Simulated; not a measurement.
## Charge state 0 of Y_Zn in ZnO (P6_3mc)

How does the lattice of ZnO (P6_3mc) respond to Y_Zn at charge 0, and which states lie at the filling edge? The model is a cell of 72 host atoms with 1 Zn taken out and 1 Y put in.

Program: an electronic-structure code. Level of theory: plane-wave PAW DFT, r2SCAN; relaxation and single points of a defect supercell. Results are calculated unless marked as measured.

### Step 1. Starting point

The cell holds 72 atoms: 35 Zn, 36 O and 1 Y. Its edges and angles: a = 9.705 Å, b = 9.705 Å, c = 10.424 Å, α = 90.0°, β = 90.0°, γ = 120.0°. It derives from ZnO (space group P6_3mc). Nearest the centre at fractional (0.444, 0.556, 0.500): Y38 at 0.00 Å, O11 at 1.97 Å, O43 at 1.97 Å, O35 at 1.97 Å, O40 at 1.98 Å, Zn9 at 3.21 Å, Zn41 at 3.21 Å, Zn13 at 3.21 Å.

Screening for the image-charge correction: ε∞ = (5.30, 5.30, 5.34), ε0 = (10.07, 10.07, 10.93), from a response run on this crystal (DFPT, PBEsol) at that run's own cell.

The cell's shortest repeat is 9.7 Å.

The run is spin-polarised, with the moment locked to 1 μB.

### Step 2. Relaxation, r2SCAN

Each atom starts 0.05 Å or so off its site in a random direction: a symmetric start keeps its symmetry, and would miss off-centre moves and Jahn–Teller distortions. Forces are taken at one point at (¼, ¼, ¼). The electron count is odd, so at least one spin is unpaired; this run locks the moment at 1 μB.

Input file q0_M1.relax/input.yaml:

```yaml
crystal:
  lattice:
    - [9.70468648, 0.0, 0.0]
    - [-4.85234324, 8.40450503, 0.0]
    - [0.0, 0.0, 10.424417]
  atoms:
    - { symbol: Zn, position: [0.22222222, 0.11111111, 0.25020876] }
    - { symbol: Zn, position: [0.11111111, 0.22222222, 0.00020876] }
    - { symbol: O, position: [0.22222222, 0.11111111, 0.43994624] }
    - { symbol: O, position: [0.11111111, 0.22222222, 0.18994624] }
    - { symbol: Zn, position: [0.22222222, 0.11111111, 0.75020876] }
    - { symbol: Zn, position: [0.11111111, 0.22222222, 0.50020876] }
    - { symbol: O, position: [0.22222222, 0.11111111, 0.93994624] }
    - { symbol: O, position: [0.11111111, 0.22222222, 0.68994624] }
    - { symbol: Zn, position: [0.22222222, 0.44444444, 0.25020876] }
    - { symbol: Zn, position: [0.11111111, 0.55555556, 0.00020876] }
    - { symbol: O, position: [0.22222222, 0.44444444, 0.43994624] }
    - { symbol: O, position: [0.11111111, 0.55555556, 0.18994624] }
    - { symbol: Zn, position: [0.22222222, 0.44444444, 0.75020876] }
    - { symbol: Zn, position: [0.11111111, 0.55555556, 0.50020876] }
    - { symbol: O, position: [0.22222222, 0.44444444, 0.93994624] }
    - { symbol: O, position: [0.11111111, 0.55555556, 0.68994624] }
    - { symbol: Zn, position: [0.22222222, 0.77777778, 0.25020876] }
    - { symbol: Zn, position: [0.11111111, 0.88888889, 0.00020876] }
    - { symbol: O, position: [0.22222222, 0.77777778, 0.43994624] }
    - { symbol: O, position: [0.11111111, 0.88888889, 0.18994624] }
    - { symbol: Zn, position: [0.22222222, 0.77777778, 0.75020876] }
    - { symbol: Zn, position: [0.11111111, 0.88888889, 0.50020876] }
    - { symbol: O, position: [0.22222222, 0.77777778, 0.93994624] }
    - { symbol: O, position: [0.11111111, 0.88888889, 0.68994624] }
    - { symbol: Zn, position: [0.55555556, 0.11111111, 0.25020876] }
    - { symbol: Zn, position: [0.44444444, 0.22222222, 0.00020876] }
    - { symbol: O, position: [0.55555556, 0.11111111, 0.43994624] }
    - { symbol: O, position: [0.44444444, 0.22222222, 0.18994624] }
    - { symbol: Zn, position: [0.55555556, 0.11111111, 0.75020876] }
    - { symbol: Zn, position: [0.44444444, 0.22222222, 0.50020876] }
    - { symbol: O, position: [0.55555556, 0.11111111, 0.93994624] }
    - { symbol: O, position: [0.44444444, 0.22222222, 0.68994624] }
    - { symbol: Zn, position: [0.55555556, 0.44444444, 0.25020876] }
    - { symbol: Zn, position: [0.44444444, 0.55555556, 0.00020876] }
    - { symbol: O, position: [0.55555556, 0.44444444, 0.43994624] }
    - { symbol: O, position: [0.44444444, 0.55555556, 0.18994624] }
    - { symbol: Zn, position: [0.55555556, 0.44444444, 0.75020876] }
    - { symbol: "Y", position: [0.44444444, 0.55555556, 0.50020876] }
    - { symbol: O, position: [0.55555556, 0.44444444, 0.93994624] }
    - { symbol: O, position: [0.44444444, 0.55555556, 0.68994624] }
    - { symbol: Zn, position: [0.55555556, 0.77777778, 0.25020876] }
    - { symbol: Zn, position: [0.44444444, 0.88888889, 0.00020876] }
    - { symbol: O, position: [0.55555556, 0.77777778, 0.43994624] }
    - { symbol: O, position: [0.44444444, 0.88888889, 0.18994624] }
    - { symbol: Zn, position: [0.55555556, 0.77777778, 0.75020876] }
    - { symbol: Zn, position: [0.44444444, 0.88888889, 0.50020876] }
    - { symbol: O, position: [0.55555556, 0.77777778, 0.93994624] }
    - { symbol: O, position: [0.44444444, 0.88888889, 0.68994624] }
    - { symbol: Zn, position: [0.88888889, 0.11111111, 0.25020876] }
    - { symbol: Zn, position: [0.77777778, 0.22222222, 0.00020876] }
    - { symbol: O, position: [0.88888889, 0.11111111, 0.43994624] }
    - { symbol: O, position: [0.77777778, 0.22222222, 0.18994624] }
    - { symbol: Zn, position: [0.88888889, 0.11111111, 0.75020876] }
    - { symbol: Zn, position: [0.77777778, 0.22222222, 0.50020876] }
    - { symbol: O, position: [0.88888889, 0.11111111, 0.93994624] }
    - { symbol: O, position: [0.77777778, 0.22222222, 0.68994624] }
    - { symbol: Zn, position: [0.88888889, 0.44444444, 0.25020876] }
    - { symbol: Zn, position: [0.77777778, 0.55555556, 0.00020876] }
    - { symbol: O, position: [0.88888889, 0.44444444, 0.43994624] }
    - { symbol: O, position: [0.77777778, 0.55555556, 0.18994624] }
    - { symbol: Zn, position: [0.88888889, 0.44444444, 0.75020876] }
    - { symbol: Zn, position: [0.77777778, 0.55555556, 0.50020876] }
    - { symbol: O, position: [0.88888889, 0.44444444, 0.93994624] }
    - { symbol: O, position: [0.77777778, 0.55555556, 0.68994624] }
    - { symbol: Zn, position: [0.88888889, 0.77777778, 0.25020876] }
    - { symbol: Zn, position: [0.77777778, 0.88888889, 0.00020876] }
    - { symbol: O, position: [0.88888889, 0.77777778, 0.43994624] }
    - { symbol: O, position: [0.77777778, 0.88888889, 0.18994624] }
    - { symbol: Zn, position: [0.88888889, 0.77777778, 0.75020876] }
    - { symbol: Zn, position: [0.77777778, 0.88888889, 0.50020876] }
    - { symbol: O, position: [0.88888889, 0.77777778, 0.93994624] }
    - { symbol: O, position: [0.77777778, 0.88888889, 0.68994624] }
  host:
    repeats: [3, 3, 2]
    atoms:
      - { symbol: Zn, position: [0.66666667, 0.33333333, 0.50041752] }
      - { symbol: Zn, position: [0.33333333, 0.66666667, 0.00041752] }
      - { symbol: O, position: [0.66666667, 0.33333333, 0.87989248] }
      - { symbol: O, position: [0.33333333, 0.66666667, 0.37989248] }
basis:
  ecutwfc: 500
  xc_grid: 2
hamiltonian:
  xc: r2scan
  pseudopotentials: { kind: paw, paw: { folder: soft_1 } }
kpoints:
  mp_grid: { grid: [1, 1, 1], shift: [0.25, 0.25, 0.25] }
magnetization:
  spin_polarized: true
  initial_magnetization: 1
  spin_locking: { lock_magnetization: hard }
scf:
  occupations: { method: fixed }
  max_iter: 60
output:
  forces: true
  charged_corrections:
    epsilon: [5.3, 5.3, 5.34]
    static_epsilon: [10.07, 10.07, 10.93]
    defect_position: [0.444444, 0.555556, 0.500209]
relax:
  f_tol: 0.02
  max_steps: 80
  random_displacement: { amplitude: 0.05, seed: 9780 }
checkpoint:
  write: "../q0_M1.relax.run"
  compress: false
  write_wavefunctions: true
  write_every: 100000
```

On the command line:

```bash
dft run input.yaml --threads 4 --pin off --max-ram 15073MiB --backend cpu --events-out ev --progress --plain --runs-dir out
```

Numbers of over 12 decimals in the logs are rounded to 6 here.

Log:

```text
[... repeated set-up lines and file paths are left out, and long positions are rounded to six places ...]
Warning: This run holds its total moment fixed (magnetization.spin_locking.lock_magnetization: hard) and mixes its density by anderson or broyden (scf.mixing.algorithm, typed or taken by auto). [...]
Engine: dft, aarch64-unknown-linux-gnu
Pseudopotentials: kind: paw
Pseudopotential: Zn, paw, valence charge 12, recommended cutoff 500 eV (meta_gga), soft_1/Zn.paw
Pseudopotential: O, paw, valence charge 6, recommended cutoff 500 eV (meta_gga), soft_1/O.paw
Pseudopotential: Y, paw, valence charge 11, recommended cutoff 500 eV (meta_gga), soft_1/Y.paw
Functional definition: r2SCAN
  parameter k0 = 0.174
  parameter k1 = 0.065
  parameter a1 = 4.9479
  exchange = r2scan_x(k0 = k0, k1 = k1, a1 = a1)
  correlation = r2scan_c
Crystal: 72 atoms, lattice volume = 850.248 Å³
Basis set: ecut = 500 eV, 21561 PW (Γ), exchange–correlation on 144×144×160 points (8 copies of the dense FFT grid, shifted against one another)
Bands: 396, of which v1, the nominal top of the filled ones, is band 324 counted from 1 (323 counted from 0)
Symmetry: 1 space group operations
k-points: 1
Non-local potential: Zn, projectors of the file, l = 0: 2, l = 1: 2, l = 2: 3, l = 3: 1
Non-local potential: O, projectors of the file, l = 0: 2, l = 1: 2, l = 2: 1
Non-local potential: Y, projectors of the file, l = 0: 3, l = 1: 2, l = 2: 2, l = 3: 1
PAW form: soft (Blöchl's): semilocal exchange-correlation on the pseudo side does not see the compensation charge
PAW frozen core: Zn, regenerated for the run's functional (the file was generated under x = pbe(κ = 0.804, μ = 0.219515), c = pbe(β = 0.066725))
PAW frozen core: O, regenerated for the run's functional (the file was generated under x = pbe(κ = 0.804, μ = 0.219515), c = pbe(β = 0.066725))
PAW frozen core: Y, regenerated for the run's functional (the file was generated under x = pbe(κ = 0.804, μ = 0.219515), c = pbe(β = 0.066725))
PAW one-centre angular grid: Zn, 590 points (default); XC on 160 Gauss nodes
PAW one-centre angular grid: O, 302 points (default); XC on 160 Gauss nodes
PAW one-centre angular grid: Y, 590 points (default); XC on 160 Gauss nodes
Initial density: superposition of atomic densities (chi_scale 0.1, normalization cell, long waves kept (reshape's long-wave potential 0.14 eV rms))
Starting moments: Σ|m| = 1 μB on 72 of 72 sites
Initial wavefunctions: pseudopotential atomic-orbital guess
Functional: x = r2scan, c = r2scan; τ floored in thin density (d = 2e-4 eV/Å³)
SCF iter   1: F=—  HF=-140770.401610 eV  |F-HF|=—  |Δ(HF+E_count)|=         —  Δρ=6.21e-2 (↑5.97e-2 ↓6.21e-2)  dr2=6.90e1  dr2_τ=4.85e-1  dr2_m=1.48e-2  M=1.000 μB ∫|m|=1.000 μB  β_m=1.20  ethr=3.10e-3  ⟨swp⟩=4.0  Hψ=2870  notcnv=0  defer=138
preconditioner: auto → Resta (q_TF=auto, 2.607 Å⁻¹)  ε∞=5.8  [insulator: Δε(μ)=0.790 eV  Ē_g=14.789 eV  n_scr=242 (ndim 8)  ℏωp=32.3 eV  f_vac=0.000  ε∞_Penn≈5.8]
spin=Collinear: Resta preconditioning applied to the charge; magnetization (m = ρ↑ − ρ↓) channel mixes plain (no charge-response kernel on spin).
SCF iter   2: F=—  HF=-140755.613706 eV  |F-HF|=—  |Δ(HF+E_count)|=    1.48e1  Δρ=3.26e-2 (↑3.26e-2 ↓3.24e-2)  dr2=2.30e1  dr2_τ=8.88e-2  dr2_m=2.69e-4  M=1.000 μB ∫|m|=1.029 μB  β_m=1.20  ethr=3.10e-3  ⟨swp⟩=2.0  Hψ=1439  notcnv=0  defer=137  κ⁻¹=1.0e0(r=1)
SCF iter   3: F=—  HF=-140752.833331 eV  |F-HF|=—  |Δ(HF+E_count)|=    2.78e0  Δρ=8.98e-3 (↑8.89e-3 ↓8.98e-3)  dr2=2.99e0  dr2_τ=1.51e-2  dr2_m=6.82e-4  M=1.000 μB ∫|m|=1.043 μB  β_m=1.20  ethr=3.10e-3  ⟨swp⟩=2.5  Hψ=1377  notcnv=0  defer=138  κ⁻¹=1.8e-2(r=2)
SCF iter   4: F=—  HF=-140752.289850 eV  |F-HF|=—  |Δ(HF+E_count)|=   5.43e-1  Δρ=4.38e-3 (↑4.24e-3 ↓4.38e-3)  dr2=4.98e-1  dr2_τ=6.69e-3  dr2_m=7.11e-4  M=1.000 μB ∫|m|=1.049 μB  β_m=1.20  ethr=4.62e-4  ⟨swp⟩=2.0  Hψ=1372  notcnv=0  defer=141  κ⁻¹=9.1e-3(r=3)
SCF iter   5: F=—  HF=-140752.588025 eV  |F-HF|=—  |Δ(HF+E_count)|=   2.98e-1  Δρ=3.69e-3 (↑3.69e-3 ↓3.63e-3)  dr2=1.98e-1  dr2_τ=1.70e-3  dr2_m=3.85e-5  M=1.000 μB ∫|m|=1.050 μB  β_m=1.20  ethr=7.70e-5  ⟨swp⟩=2.0  Hψ=1309  notcnv=0  defer=141  κ⁻¹=7.2e-4(r=4)
SCF iter   6: F=—  HF=-140752.662549 eV  |F-HF|=—  |Δ(HF+E_count)|=   7.45e-2  Δρ=8.69e-4 (↑6.57e-4 ↓8.69e-4)  dr2=1.73e-2  dr2_τ=1.79e-4  dr2_m=2.53e-4  M=1.000 μB ∫|m|=1.047 μB  β_m=1.20  ethr=3.07e-5  ⟨swp⟩=3.0  Hψ=1310  notcnv=0  defer=141  κ⁻¹=1.6e-4(r=5)
SCF iter   7: F=—  HF=-140752.654467 eV  |F-HF|=—  |Δ(HF+E_count)|=   8.08e-3  Δρ=5.31e-4 (↑5.31e-4 ↓4.95e-4)  dr2=5.00e-3  dr2_τ=5.32e-5  dr2_m=2.85e-5  M=1.000 μB ∫|m|=1.049 μB  β_m=1.20  ethr=2.67e-6  ⟨swp⟩=2.0  Hψ=1233  notcnv=0  defer=141  κ⁻¹=7.0e-5(r=6)
SCF iter   8: F=—  HF=-140752.656412 eV  |F-HF|=—  |Δ(HF+E_count)|=   1.95e-3  Δρ=3.52e-4 (↑3.52e-4 ↓3.22e-4)  dr2=1.12e-3  dr2_τ=1.44e-5  dr2_m=7.09e-6  M=1.000 μB ∫|m|=1.048 μB  β_m=1.20  ethr=7.73e-7  ⟨swp⟩=2.0  Hψ=1479  notcnv=0  defer=141  κ⁻¹=1.3e-5(r=7)
SCF iter   9: F=—  HF=-140752.662351 eV  |F-HF|=—  |Δ(HF+E_count)|=   5.94e-3  Δρ=2.86e-4 (↑2.71e-4 ↓2.86e-4)  dr2=9.69e-4  dr2_τ=4.78e-6  dr2_m=8.86e-7  M=1.000 μB ∫|m|=1.048 μB  β_m=1.20  ethr=1.73e-7  ⟨swp⟩=2.0  Hψ=1307  notcnv=0  defer=141  κ⁻¹=4.1e-6(r=8)
[...]
relax step   3: F+E_penalty+E_count = -140755.01054200 eV  Δ(F+E_penalty+E_count) = -5.631e-1 eV  max|allowed force component| = 9.420e-2 eV/Å  Δτ_max = 0.0761 Å  (8 SCF iters, dr2 threshold 5.93e-5 eV, accepted)
relax step   4: F+E_penalty+E_count = -140755.02008483 eV  Δ(F+E_penalty+E_count) = -9.543e-3 eV  max|allowed force component| = 5.925e-2 eV/Å  Δτ_max = 0.0162 Å  (9 SCF iters, dr2 threshold 5.55e-7 eV, accepted)
relax step   5: F+E_penalty+E_count = -140755.02081774 eV  Δ(F+E_penalty+E_count) = -7.329e-4 eV  max|allowed force component| = 2.268e-2 eV/Å  Δτ_max = 0.0176 Å  (9 SCF iters, accepted)
[...]
relax step   6: F+E_penalty+E_count = -140755.02092362 eV  Δ(F+E_penalty+E_count) = -1.059e-4 eV  max|allowed force component| = 4.704e-3 eV/Å  Δτ_max = 0.0029 Å  (7 SCF iters, accepted)
NSCF: frozen V_eff on 1 k-points
the band table was solved once a step of the walk had ended and its energy, with any forces and stress, was formed, with the checks that follow a solve (3125 applications of the Hamiltonian). They found nothing against the state; [...]
iter 1 solved again at ethr=1.97e-12 eV; its pass at ethr=3.10e-3 eV (dr2=1.27e-8 eV) is discarded
SCF iter   1: F=—  HF=-140755.020924 eV  |F-HF|=—  |Δ(HF+E_count)|=         —  Δρ=8.35e-7 (↑8.01e-7 ↓8.35e-7)  dr2=1.27e-8  dr2_τ=1.80e-10  dr2_m=4.21e-10  M=1.000 μB ∫|m|=1.046 μB  β_m=1.20  ethr=1.97e-12  ⟨swp⟩=2.0  Hψ=2798  notcnv=0
SCF iter   2: F=-140755.020924 eV  HF=-140755.020924 eV  |F-HF|=9.87e-9  |Δ(HF+E_count)|=   1.01e-8  Δρ=5.64e-7 (↑5.64e-7 ↓5.51e-7)  dr2=7.10e-9  dr2_τ=5.76e-11  dr2_m=1.79e-11  M=1.000 μB ∫|m|=1.046 μB  ethr=1.96e-12  ⟨swp⟩=2.0  Hψ=1447  notcnv=0
SCF 7 converged in 2 iterations: F = -140755.020924 eV  dr2 = 7.10e-9
NSCF: frozen V_eff on 1 k-points
the band table was solved once a step of the walk had ended and its energy, with any forces and stress, was formed, with the checks that follow a solve (2238 applications of the Hamiltonian). They found nothing against the state; [...]
SCF converged after 2 iterations
Stability not checked: this state was not tested for a lower state beside it, because the mixer in use, unlike msr1, does not test its closes by its own steps (another_mixer; see scf.mixing.algorithm and scf.lower_state_search)
Magnetization: 1.0000 μB (324.0000 up, 323.0000 down)
Absolute magnetization: 1.0596 μB (∫|ρ↑−ρ↓|, with the PAW one-centre terms)
Spin contamination: 0.0002 ħ² per cell (⟨S²⟩ above its minimum at these occupations)
Per-site moments (μB) at R_I (Å): [(0.00181823, 0.809102), (0.00174529, 0.809355), (0.011427, 0.810597), [... 69 left out ...]
Free energy (F): -140755.020924 eV
Harris-Foulkes:  -140755.020924 eV  (|F-HF|=9.87e-9)
Internal energy: -140755.020924 eV  (E = F + TS)
E sigma→0 (E₀):  -140755.020924 eV
Fermi energy:    9.738759 (↑ 9.738759, ↓ 6.950068) eV
--- Per-component energies (eV) ---
  E_band       = 834.023911
  E_kinetic    = 11529.948576
  E_local      = -78723.555002  (includes V_loc(G=0)·N_el)
  E_nonlocal   = 31004.251199
  E_hartree    = 29711.251932
  E_xc         = -5158.326131
  E_vxc        = -5678.273628  (∫ρ·V_xc dr)
  E_paw        = -75916.366780  (= ΣΔE_a)
  E_vpaw       = -17054.688343  (= ΣTr[D̂ρ^β])
  E_aug_tail   = 0.011593  (compensation charges beyond the density's cutoff)
  E_vtau       = 333.825728  (kinetic-family band-sum trace: ∫τ·v_τ [+ j·A + Jᵃ·Aᵃ] dr)
  E_ewald      = -53194.540888
  E_core_change = -7.695423  (= ΣΔE_core)
  E_smearing   = -0.000000  (= −TS)
  E_closure    = -0.000000  (closes the sum)
  Σ components = -140755.020924   (vs F -140755.020924, Δ=0.00e0)
--- Forces (eV/Å), atoms counted from 1 ---
  atom   1  Zn     0.00016810     0.00078494    -0.00009831
  atom   2  Zn    -0.00025303    -0.00070656     0.00077890
  [... 6 atoms left out ...]
  atom   9  Zn     0.00046132    -0.00027154     0.00199137
  [... 1 atom left out ...]
  atom  11  O      0.00228119    -0.00229344     0.00011140
  [... 1 atom left out ...]
  atom  13  Zn    -0.00185208    -0.00109686     0.00187202
  [... 19 atoms left out ...]
  atom  33  Zn    -0.00040662     0.00015148     0.00052989
  [... 1 atom left out ...]
  atom  35  O     -0.00122706    -0.00004295    -0.00143434
  [... 2 atoms left out ...]
  atom  38  Y     -0.00471057    -0.00020677    -0.00238221
  [... 1 atom left out ...]
  atom  40  O     -0.00076600     0.00208352    -0.00134125
  atom  41  Zn    -0.00017349     0.00228472    -0.00069887
  [... 1 atom left out ...]
  atom  43  O      0.00286775     0.00166899     0.00338993
  [... 1 atom left out ...]
  atom  45  Zn     0.00007878     0.00175411     0.00059214
  [... 27 atoms left out ...]
  max |Σ_I F_I| component: 2.71e-2 eV/Å
--- Band table (eV) ---
  k-point 0 ↑: bands = ["-34.7468", "-14.8808", "-14.8750", "-14.7528", [... 388 left out ...] "17.6429", "17.7308", "17.8050", "17.9762"]
  k-point 0 ↓: bands = ["-34.7445", "-14.8762", "-14.8704", "-14.7481", [... 388 left out ...] "17.6773", "17.7623", "17.8376", "18.0088"]
--- Relaxed structure (6 steps of the walk, 6 accepted, 0 SCFs on fresh bases) ---
  F+E_penalty+E_count = -140755.02092362 eV   max|allowed force component| = 4.704e-3 eV/Å
  atoms:
    - { symbol: Zn, position: [0.221679, 0.109716, 0.249447] }
    - { symbol: Zn, position: [0.109688, 0.218852, -0.001492] }
    [... 6 atoms left out ...]
    - { symbol: Zn, position: [0.212655, 0.439238, 0.241800] }
    [... 1 atom left out ...]
    - { symbol: O, position: [0.202611, 0.434376, 0.433814] }
    [... 1 atom left out ...]
    - { symbol: Zn, position: [0.218126, 0.441988, 0.758205] }
    [... 19 atoms left out ...]
    - { symbol: Zn, position: [0.560235, 0.439138, 0.241764] }
    [... 1 atom left out ...]
    - { symbol: O, position: [0.565435, 0.434199, 0.434037] }
    [... 2 atoms left out ...]
    - { symbol: Y, position: [0.444207, 0.554592, 0.492923] }
    [... 1 atom left out ...]
    - { symbol: O, position: [0.444308, 0.554958, 0.699412] }
    - { symbol: Zn, position: [0.559983, 0.786392, 0.241781] }
    [... 1 atom left out ...]
    - { symbol: O, position: [0.564837, 0.796292, 0.433841] }
    [... 1 atom left out ...]
    - { symbol: Zn, position: [0.557336, 0.781160, 0.758238] }
    [... 27 atoms left out ...]
```

The job ended after 9.5 min (4 threads of Arm Neoverse V1, shared host; peak memory 5.2 GiB; 38 min of CPU time).

The steps of the relaxation:

```
step  energy less that of the first step (eV)  largest force component (eV/Å)
   1                                   0.0000                          3.5762
   2                                  -1.7840                          0.9741
   3                                  -2.3471                          0.0942
   4                                  -2.3566                          0.0592
   5                                  -2.3574                          0.0227
   6                                  -2.3575                          0.0047
```

The atoms that moved most (Å, from the sites as typed, ahead of the random displacement, the mean shift of all atoms taken out):

```
atom      dx      dy      dz  length
 O35   0.145  -0.082  -0.055   0.175
 O11  -0.142  -0.080  -0.057   0.173
 O43  -0.001   0.160  -0.057   0.170
 O36   0.000  -0.002   0.150   0.150
Zn33   0.070  -0.040  -0.081   0.115
 Zn9  -0.068  -0.039  -0.081   0.113
Zn41   0.000   0.077  -0.081   0.112
 O40   0.001  -0.001   0.105   0.105
```

The largest force component ends at 0.0047 eV/Å, within the tolerance of 0.02 eV/Å. The energy fell by 2.36 eV, counted from the randomly displaced start.

Neighbours of Y38 at the end:

```
atom  distance (Å)
 O35         2.121
 O11         2.122
 O43         2.123
 O40         2.153
 O36         3.015
Zn33         3.262
 Zn9         3.262
Zn41         3.263
Zn30         3.303
 Zn6         3.306
Zn62         3.306
Zn14         3.307
Zn46         3.307
Zn70         3.310
```

(Continued in part 2 of 2.)

[Logs are printed without paths, hosts, clocks, repeated set-up lines and the standing remarks that a program may print on its own settings, such as how far it seeks lower states.]

[Hosts, paths, dates, database ids (printed as entryN), source tags and the programs' standing remarks are cut or masked in the printed files.]

[A defect's name tells the site on which it was built; relaxed atoms can leave that site.]

[For some hosts the program warned that the k-mesh of the response run may be too coarse for force constants and the static dielectric constant; such warnings are not shown here.]
